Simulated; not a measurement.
# Ca_Si (−1) in a 126-atom cell of Si3N4 (P6_3/m), part 2 of 2

Wanted: the geometry of Ca_Si at charge −1 in Si3N4 (P6_3/m), and the states that it brings. We take a cell of 126 host atoms with 1 Si taken out and 1 Ca put in.

Plane-wave PAW DFT, PBEsol; relaxation and single points of a defect supercell at fixed charge in a uniform background.

So far: The starting structure; Relaxation, PBEsol.

### Step 3. Levels and charges at this geometry

Level of this step: plane-wave PAW DFT, PBEsol; single point of a charged defect supercell on the structure relaxed with PBEsol; PAW set soft_1.

The relaxed structure is kept and the sampling changed to a 2×2×2 shifted mesh. This run also reports how far each state near the gap is spread, and the spin density at the nuclei.

The sampling is now a 2×2×2 shifted mesh.

qm1_M1.point/input.yaml reads:

```yaml
crystal:
  checkpoint: "../qm1_M1.relax.run"
  host: checkpoint
total_charge: -1
basis:
  ecutwfc: 420
  xc_grid: 2
hamiltonian:
  xc: pbesol
  pseudopotentials: { kind: paw, paw: { folder: soft_1 }, xc_functional: pbe }
kpoints:
  mp_grid: { grid: [2, 2, 2], shift: [0.5, 0.5, 0.5] }
magnetization:
  spin_polarized: true
  initial_magnetization: 1
  spin_locking: { lock_magnetization: hard }
scf:
  occupations: { method: fermi_dirac, width: 0.01 }
  max_iter: 60
output:
  forces: true
  eigenvalues: true
  charged_corrections:
    epsilon: [4.29, 4.29, 4.37]
    static_epsilon: [8.29, 8.29, 8.25]
    defect_position: [0.352834, 0.473222, 0.583333]
  eigenstates: { localisation: true }
  populations: true
  efg: {}
checkpoint:
  read: "../qm1_M1.relax.run"
  write: "../qm1_M1.point.run"
  compress: false
  write_wavefunctions: false
  write_every: 100000
```

Launch:

```bash
$ dft run input.yaml --threads 4 --pin off --max-ram 15073MiB --backend cpu --events-out ev --progress --plain --runs-dir out
```

Numbers of over 12 decimals in the logs are rounded to 6 here.

Log:

```text
[...]
crystal.checkpoint: the structure is that of <dir>, a `relax` run, at its step 11: its result, under pbesol at a charge of -1 e; 126 atoms read, 0 with a starting moment; crystal.structure_sha256 for this input is
[...]
Crystal: 126 atoms, lattice volume = 1318.628 Å³
Basis set: ecut = 420 eV, 25805 PW (Γ), exchange–correlation on 180×180×120 points (8 copies of the dense FFT grid, shifted against one another)
Bands: 418, of which v1, the nominal top of the filled ones, is band 292 counted from 1 (291 counted from 0)
Symmetry: 1 space group operations
[...]
k-points: 4 of 8 (time reversal used)
[...]
Stability of the state it starts from, as read at its close in the collinear treatment: not read negative (Ritz values of 1 − χ₀K, real part plus size of imaginary part, from 0.96 to 1.4, by its mixing steps under no symmetry); [...]
Starting moments: Σ|m| = 1 μB on 126 of 126 sites; this step starts from the density that it was given
[...]
iter 1 solved again at ethr=3.92e-6 eV; its pass at ethr=3.10e-3 eV (dr2=2.28e-2 eV) is discarded
[...]
SCF iter  10: F=-62121.798414 eV  HF=-62121.798414 eV  |F-HF|=3.71e-10  |Δ(HF+E_count)|=   2.45e-9  Δρ=2.23e-7 (↑1.37e-7 ↓2.23e-7)  dr2=2.28e-9  dr2_m=6.44e-11  M=1.000 μB ∫|m|=1.090 μB  ethr=2.25e-12  ⟨swp⟩=3.0  Hψ=7433  notcnv=0
SCF 1 converged in 10 iterations: F = -62121.798414 eV  dr2 = 2.28e-9
[...]
SCF converged after 10 iterations
[...]
Magnetization: 1.0000 μB (292.0000 up, 291.0000 down)
Absolute magnetization: 1.0919 μB (∫|ρ↑−ρ↓|, with the PAW one-centre terms)
[...]
Per-site moments (μB) at R_I (Å): [(0.000237175, 0.709631), (0.00011026, 0.679802), (-5.348840693541204e-6, 0.708789), [... 123 left out ...]
Free energy (F): -62121.798414 eV
[...]
Internal energy: -62121.798150 eV  (E = F + TS)
E sigma→0 (E₀):  -62121.798282 eV
Entropy (-TS):   -0.000264 eV (-0.002 meV/atom)
Fermi energy:    8.233841 (↑ 10.395148, ↓ 8.232593) eV
[...]
--- Forces (eV/Å), atoms counted from 1 ---
  atom   1  Si     0.02673743     0.00976027     0.01671412
  atom   2  Si    -0.00656760     0.00096847     0.00830633
  [... 41 atoms left out ...]
  atom  44  Ca     0.01276478     0.02997336    -0.01081961
  [... 4 atoms left out ...]
  atom  49  Si    -0.02477793     0.00505986    -0.02752486
  [... 12 atoms left out ...]
  atom  62  N     -0.01297013     0.04042075     0.00712841
  [... 4 atoms left out ...]
  atom  67  N      0.00277288    -0.00926345     0.00157273
  [... 3 atoms left out ...]
  atom  71  N     -0.01120330    -0.00583505     0.00024808
  [... 11 atoms left out ...]
  atom  83  N     -0.01188331    -0.01007332     0.00579979
  [... 2 atoms left out ...]
  atom  86  Si     0.00975745     0.00704284    -0.00893781
  [... 4 atoms left out ...]
  atom  91  Si    -0.02898528     0.00203087     0.01851244
  [... 21 atoms left out ...]
  atom 113  N     -0.01343431    -0.01191136     0.00548350
  [... 13 atoms left out ...]
  max |Σ_I F_I| component: 2.79e-5 eV/Å
--- PAW observables at the nuclei: V_zz in 10²¹ V/m², potentials from the cell's mean, atoms counted from 1 ---
  [... 2 lines on atoms farther from the defect left out ...]
  atom   2  Si V_zz =    -2.447814   η = 0.9793   by run symmetry: allowed
            electrostatic potential = -1360.546393 V   contact ρ = 12820.456972 e/Å³   contact ρ_s (e/Å³): all electrons -0.033811, valence -0.033018
  [... 82 lines on atoms farther from the defect left out ...]
  atom  44  Ca V_zz =    +1.044186   η = 0.3714   by run symmetry: allowed
[...]
atom  49  Si V_zz =    -3.327393   η = 0.3929   by run symmetry: allowed
[...]
atom  62  N  V_zz =    -4.131352   η = 0.1585   by run symmetry: allowed
[...]
atom  67  N  V_zz =    +3.295363   η = 0.2713   by run symmetry: allowed
[...]
atom  71  N  V_zz =    -3.770749   η = 0.6361   by run symmetry: allowed
[...]
atom  83  N  V_zz =    -4.184340   η = 0.0555   by run symmetry: allowed
[...]
atom  86  Si V_zz =    +2.418606   η = 0.9913   by run symmetry: allowed
[...]
atom  91  Si V_zz =    -3.322416   η = 0.3963   by run symmetry: allowed
[...]
atom 113  N  V_zz =    -3.800255   η = 0.6184   by run symmetry: allowed
[...]
F Makov-Payne    = n/a  (the rows are of the electrons' constant alone; dft place-levels tells what screens the charge)
[...]
--- Band table (eV; the first three rows and the last of 8) ---
[...]
[... further k-points left out ...]
--- Löwdin populations: 126 sites ---
  site symbol       q [e]    m [muB]
     0     Si      2.6477    -0.0001
     1     Si      2.6857    -0.0012
  [... 41 atoms left out ...]
    43     Ca      8.2076     0.0067
  [... 4 atoms left out ...]
    48     Si      2.6700    -0.0009
  [... 12 atoms left out ...]
    61      N      5.9800     0.3076
  [... 4 atoms left out ...]
    66      N      6.0690     0.0338
  [... 3 atoms left out ...]
    70      N      6.0639     0.0942
  [... 11 atoms left out ...]
    82      N      5.9013     0.0310
  [... 2 atoms left out ...]
    85     Si      2.6864    -0.0013
  [... 4 atoms left out ...]
    90     Si      2.6702    -0.0009
  [... 21 atoms left out ...]
   112      N      6.0635     0.0968
  [... 13 atoms left out ...]
  spilling = 0.014446 (of n_electrons = 583.000000)
```

It took 8.3 min on 4 threads of Intel Xeon Platinum 8259CL at 2.50GHz (Skylake/Cascade Lake), shared host; peak memory 10 GiB; 30 min of CPU time.

Reading the cycles: dr2 is the Hartree energy of the density residual (eV), the measure of convergence; HF is the Harris–Foulkes estimate of the energy, which meets the free energy F at convergence.

Under PBEsol at a 2×2×2 shifted mesh the largest force component on this structure is 0.04 eV/Å.

States next to the filling edge at the first k-point, on the run's own zero (eigenstates.tsv). The participation number counts the atoms that a state is spread over, of 126; bands count from 0.

```csv
spin,band,energy (eV),occupation,participation,largest share on,share
down,285,7.758,1.00,28.0,N113,0.13
down,286,7.787,1.00,27.0,N71,0.09
down,287,7.892,1.00,26.2,N71,0.12
down,288,7.930,1.00,23.8,N113,0.13
down,289,8.092,1.00,7.4,N62,0.34
down,290,8.117,1.00,10.5,N67,0.27
down,291,8.309,0.00,9.6,N62,0.27
down,292,12.632,0.00,92.4,Si56,0.02
down,293,12.706,0.00,87.0,Si56,0.03
down,294,12.803,0.00,97.6,Si13,0.03
down,295,12.854,0.00,53.9,Si56,0.06
up,286,7.744,1.00,43.8,N64,0.06
up,287,7.799,1.00,34.6,N62,0.08
up,288,7.891,1.00,27.6,N113,0.10
up,289,7.968,1.00,28.1,N67,0.11
up,290,8.002,1.00,12.1,N62,0.25
up,291,8.114,1.00,17.7,N67,0.18
up,292,12.627,0.00,91.7,Si56,0.02
up,293,12.699,0.00,85.4,Si56,0.04
up,294,12.800,0.00,97.8,Si13,0.02
up,295,12.849,0.00,55.1,Si56,0.06
up,296,12.918,0.00,72.3,Si4,0.04
```

Under PBEsol at the first k-point of a 2×2×2 shifted mesh, the highest filled state is spin down, spread over 11 of 126 atoms, and the lowest empty one, 0.19 eV above it, is spin down, spread over 10 of 126 atoms.

Valence electrons by atom (Löwdin), nearest atoms first, with the excess over far atoms of the same element, which can also hold differences between inequivalent host sites (the log counts sites from 0):

```csv
atom,distance from the centre (Å),electrons,excess
Ca44,0.26,8.208,-
N67,1.94,6.069,0.160
N71,2.07,6.064,0.155
N113,2.07,6.064,0.155
N62,2.34,5.980,0.071
Si86,2.93,2.686,0.039
Si2,2.93,2.686,0.039
N83,3.00,5.901,-0.007
```

The largest moments in the atoms' spheres: N62 0.19, N76 0.08, N113 0.06, N71 0.06, N83 0.02, N67 0.02 μB.

Contact couplings A = (2/3) μ0 ge μB gN μN ρs / (2S h), for each element's most abundant magnetic isotope:

```csv
atom,isotope,distance from the centre (Å),contact spin density (e/Å³),A (MHz)
Si52,29Si,3.20,-0.101,13.3
Si56,29Si,3.17,-0.0923,12.2
Ca44,43Ca,0.26,0.241,-10.8
N62,14N,2.34,0.108,5.2
Si88,29Si,5.57,-0.0340,4.5
Si46,29Si,5.57,-0.0339,4.5
Si2,29Si,2.93,-0.0338,4.5
Si86,29Si,2.93,-0.0336,4.4
Si89,29Si,3.16,-0.0267,3.5
N76,14N,4.66,0.0733,3.5
```

From the caveats of place-levels on the PBEsol run of this state at a 2×2×2 shifted mesh, each cut to its opening words:

- charge −1 (1 μB): it parts from the run at its places by a charge that spreads by about 2.6 Å along one vector (2 Å or more is wide), by the spins about the atoms, where the [...]

### Step 4. Summary of results

```json
{
  "charge": "−1",
  "total moment": "1.00 μB, locked in the input",
  "energy gained in the first finished relaxation of this state as set up": "12.99 eV, from the randomly displaced start",
  "largest displacement from the ideal sites": "0.61 Å",
  "neighbours of Ca44": "N 2.10, N 2.10, N 2.13, N 2.14, N 2.79, Si 2.91, Si 2.94, Si 2.95 Å",
  "correction by place-levels, image charge and alignment (PBEsol)": "0.13 eV",
  "move of Ca44 off its site": "0.26 Å",
  "highest filled state at the first k-point": "spin down, spread over 11 of 126 atoms",
  "lowest empty state at the first k-point": "0.19 eV above it, spin down, spread over 10 of 126 atoms",
  "largest moment in an atom's sphere": "0.19 μB on N62",
  "largest contact hyperfine coupling": "13.3 MHz (29Si, Si52)"
}
```

At charge −1 the cell relaxes by 12.99 eV from its start (a figure that depends in part on that start) in its first finished relaxation; after the last one (PBEsol) atoms stand up to 0.61 Å from the ideal sites; at the first k-point the highest filled state is spread over 11 of 126 atoms and the lowest empty one lies 0.19 eV above it. place-levels (PBEsol) holds charge −1 at 1 μB, and puts (0/−1) at 0.15 eV and (−1/−2) at 0.71 eV above the valence top, with a gap of 4.19 eV. The energy fell by 12.990 eV from the randomly displaced start; against the sites as typed, N62 ends farthest off, by 0.61 Å, once the mean shift is taken out. Against a neutral run at the same places, place-levels reads the difference in charge as wide (2.59 Å where it is widest against the cell, wide from 1.98 Å); the carrier so read can be that of either run. Keep in mind: the images are only 8.7 Å apart; PBEsol makes the gap too small and tends to spread out bound carriers.

[Logs are printed without paths, hosts, clocks, repeated set-up lines and the standing remarks that a program may print on its own settings, such as how far it seeks lower states.]

[Hosts, paths, dates, database ids (printed as entryN), source tags and the programs' standing remarks are cut or masked in the printed files.]

[A defect's name tells the site on which it was built; relaxed atoms can leave that site.]

[For some hosts the program warned that the k-mesh of the response run may be too coarse for force constants and the static dielectric constant; such warnings are not shown here.]
